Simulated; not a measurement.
## Si3N4 (P6_3/m): G0W0 levels on several kinds of atomic data

How far do the atomic datasets move the G0W0 levels of Si3N4 (P6_3/m)?

Method: G0W0 on PBE, plane waves, several kinds of atomic data.

Most raw output is cut from this account.

**1. The starting structure**

It takes space group P6_3/m (No. 176, hexagonal). Conventional cell: a = 7.604 Å, b = 7.604 Å, c = 2.906 Å, α = 90.00°, β = 90.00°, γ = 120.00°. Nearest to Si lie 4 N at 1.73 to 1.74 Å. Nearest to N lie 3 Si at 1.74 Å. Nearest to N lie 3 Si at 1.73 Å. Farther neighbours and most contacts between anions are not listed.

Structure file:

```xyz
14
Lattice="7.6044 0.0000 0.0000 -3.8022 6.5856 0.0000 0.0000 0.0000 2.9063" Properties=species:S:1:pos:R:3 pbc="T T T"
Si    5.1801    1.1496    0.7266
Si    1.5945    5.0609    2.1797
Si    4.0188    3.9113    0.7266
Si   -1.3779    5.4360    2.1797
Si    2.2077    1.5247    0.7266
Si   -0.2166    2.6743    2.1797
N    -1.0237    2.1748    0.7266
N     5.2091    0.2009    2.1797
N     2.4306    4.6116    0.7266
N     4.8259    4.4108    2.1797
N    -1.4069    6.3847    0.7266
N     1.3716    1.9740    2.1797
N     3.8022    2.1952    0.7266
N     0.0000    4.3904    2.1797
```

The cell and positions come from the Crystallography Open Database and are kept as given unless a step says otherwise.

**2. PAW set soft_1 data**

G0W0 replaces the xc potential by the self-energy, built once from these orbitals. Only a window of levels is corrected, while the sums run over the empty bands that the input names. This step takes PAW set soft_1 files.

This step: G0W0 on PBE, plane waves, PAW; PAW set soft_1.

File input.yaml:

```yaml
crystal:
  lattice:
    - [7.6044, 0.0, 0.0]
    - [-3.8022, 6.5856035805, 0.0]
    - [0.0, 0.0, 2.9063]
  atoms:
    - { symbol: Si, position: [0.768477, 0.174557, 0.25] }
    - { symbol: Si, position: [0.59392, 0.768477, 0.75] }
    - { symbol: Si, position: [0.825443, 0.59392, 0.25] }
    - { symbol: Si, position: [0.231523, 0.825443, 0.75] }
    - { symbol: Si, position: [0.40608, 0.231523, 0.25] }
    - { symbol: Si, position: [0.174557, 0.40608, 0.75] }
    - { symbol: "N", position: [0.0305, 0.33024, 0.25] }
    - { symbol: "N", position: [0.70026, 0.0305, 0.75] }
    - { symbol: "N", position: [0.66976, 0.70026, 0.25] }
    - { symbol: "N", position: [0.9695, 0.66976, 0.75] }
    - { symbol: "N", position: [0.29974, 0.9695, 0.25] }
    - { symbol: "N", position: [0.33024, 0.29974, 0.75] }
    - { symbol: "N", position: [0.6666666667, 0.3333333333, 0.25] }
    - { symbol: "N", position: [0.3333333333, 0.6666666667, 0.75] }
kpoints:
  mp_grid: { grid: [3, 3, 4] }
hamiltonian:
  xc: pbe
  pseudopotentials: { kind: paw, paw: { folder: soft_1 } }
scf:
  occupations: { method: fixed }
gw:
  n_empty_bands: 607
  ecut_chi: 150.0
  qp_bands: [v6, c3]
  qp_kpoints: [[0, 0, 0]]
  screening: { model: contour_deformation }
```

On the command line:

```bash
$ dft run input.yaml --threads 2 --pin off --max-ram 73728MiB --backend cuda --events-out ev --progress --plain --runs-dir out --devices 1 --max-vram 13GiB
```

Wall time 13 s (1 × NVIDIA H100 80GB HBM3 (shared by 6 runs) with 2 threads of AMD EPYC 7R13 (Zen 3), shared host); peak memory 1.5 GiB.

This step gave:

| Property | Result |
| --- | --- |
| bands summed | 639 |
| RPA ε∞ on this mesh (eigenvalues) | 3.994, 3.994, 4.262 |
| plane waves in the screening matrix | 611 |
| q-points in the mesh | 36 |
| least direct G0W0 gap on the computed points | 6.285 eV |

**3. Hard PAW data**

This step: G0W0 on PBE, plane waves, PAW.

input.yaml, as its differences from that of step 2:

```diff
@@ -24,3 +24,3 @@
   xc: pbe
-  pseudopotentials: { kind: paw, paw: { folder: soft_1 } }
+  pseudopotentials: { kind: paw, source: dft }
 scf:
```

The job ended after 20 s (1 × NVIDIA H100 80GB HBM3 (shared by 6 runs) with 2 threads; peak memory 2.2 GiB; 24 s of CPU time).

This step gave:

```
bands summed                                 : 639
RPA ε∞ on this mesh (eigenvalues)            : 3.990, 3.990, 4.259
plane waves in the screening matrix          : 611
q-points in the mesh                         : 36
least direct G0W0 gap on the computed points : 6.307 eV
```

**4. Norm-conserving data**

This step: G0W0 on PBE, plane waves, norm-conserving pseudopotentials.

input.yaml, as its differences from that of step 3:

```diff
@@ -24,3 +24,3 @@
   xc: pbe
-  pseudopotentials: { kind: paw, source: dft }
+  pseudopotentials: { kind: nc }
 scf:
```

Wall time 28 s (1 × NVIDIA H100 80GB HBM3 (shared by 6 runs) with 2 threads); peak memory 3.1 GiB.

Numbers from this step:

| Quantity | Value |
| --- | --- |
| bands summed | 639 |
| RPA ε∞ on this mesh (eigenvalues) | 4.000, 4.000, 4.271 |
| plane waves in the screening matrix | 611 |
| least direct G0W0 gap on the computed points | 6.284 eV |

**5. All-electron data**

This step: G0W0 on PBE, plane waves, all-electron datasets made for the crystal.

input.yaml, as its differences from that of step 4:

```diff
@@ -24,3 +24,3 @@
   xc: pbe
-  pseudopotentials: { kind: nc }
+  pseudopotentials: { kind: all_electron }
 scf:
```

Elapsed: 84 s, on 1 × NVIDIA H100 80GB HBM3 (shared by 6 runs) with 2 threads; peak memory 8.2 GiB; 2 min of CPU time.

This step gave:

```yaml
bands_summed: 677
rpa_eps_infinity_on_this_mesh_eigenvalues: 4.015, 4.015, 4.285
plane_waves_in_the_screening_matrix: 611
least_direct_g0w0_gap_on_the_computed_points: 6.233 eV
```

**6. The levels at Γ**

PBE levels at Γ, in eV from the top filled level at Γ, which need not be the valence top:

```csv
band,PAW set soft_1,hard PAW,norm-conserving,all-electron
v6,-1.350,-1.353,-1.354,-1.351
v5,-1.093,-1.096,-1.095,-1.093
v4,-1.093,-1.096,-1.095,-1.093
v3,-0.265,-0.265,-0.266,-0.265
v2,-0.207,-0.207,-0.208,-0.203
v1,0.000,0.000,0.000,0.000
c1,4.518,4.511,4.499,4.516
c2,4.934,4.943,4.937,4.950
c3,5.089,5.085,5.073,5.090
```

G0W0 levels at Γ, in eV from the top filled level at Γ, which need not be the valence top:

```csv
band,PAW set soft_1,hard PAW,norm-conserving,all-electron
v6,-1.424,-1.413,-1.427,-1.427
v5,-1.163,-1.162,-1.163,-1.163
v4,-1.163,-1.162,-1.163,-1.163
v3,-0.294,-0.297,-0.294,-0.294
v2,-0.205,-0.218,-0.205,-0.199
v1,0.000,0.000,0.000,0.000
c1,6.285,6.307,6.284,6.233
c2,6.560,6.567,6.581,6.562
c3,6.937,6.951,6.938,6.893
```

Times are wall times on 1 × NVIDIA H100 80GB HBM3 (shared by 6 runs) with 2 threads of AMD EPYC 7R13 (Zen 3), shared host, good to a factor of about two.

```csv
data,cutoff (eV),plane waves,electrons,time,host memory (GiB)
PAW set soft_1,420,2823,64.0,13 s,1.5
hard PAW,870,8425,64.0,20 s,2.2
norm-conserving,1240,14549,64.0,28 s,3.1
all-electron,2640,44821,140.0,84 s,8.2
```

**7. Results**

| Property | Result |
| --- | --- |
| PAW set soft_1 | direct gap at Γ 6.29 eV (start 4.52 eV) |
| hard PAW | direct gap at Γ 6.31 eV (start 4.51 eV) |
| norm-conserving | direct gap at Γ 6.28 eV (start 4.50 eV) |
| all-electron | direct gap at Γ 6.23 eV (start 4.52 eV) |
| settings | 3×3×4 mesh, 607 empty bands, screening to 150 eV |

**Reading.** Against the all-electron run, the direct G0W0 gap at Γ differs by +0.05 eV (PAW set soft_1), +0.07 eV (hard PAW) and +0.05 eV (norm-conserving), and the starting gap by +0.002, −0.01 and −0.02 eV. The largest difference in any level is +0.07 eV, for c1 on hard PAW data. All runs share mesh, empty bands and screening cutoff, which are modest; harder data converge more slowly in bands, so part of the differences is basis error.

[Paths, hosts, dates, memory and timing lines, banners, echoed tables and standing remarks are left out of the program output.]

[Logs are printed without paths, hosts, clocks, repeated set-up lines and the standing remarks that a program may print on its own settings, such as how far it seeks lower states.]

[Runs of the session that timed out or met a known fault of the program may be left out.]

[Cells called generated may have been cut or substituted from an entry of the Crystallography Open Database or the Materials Project.]

[Hosts, paths, dates, database ids (printed as entryN), source tags and the programs' standing remarks are cut or masked in the printed files.]
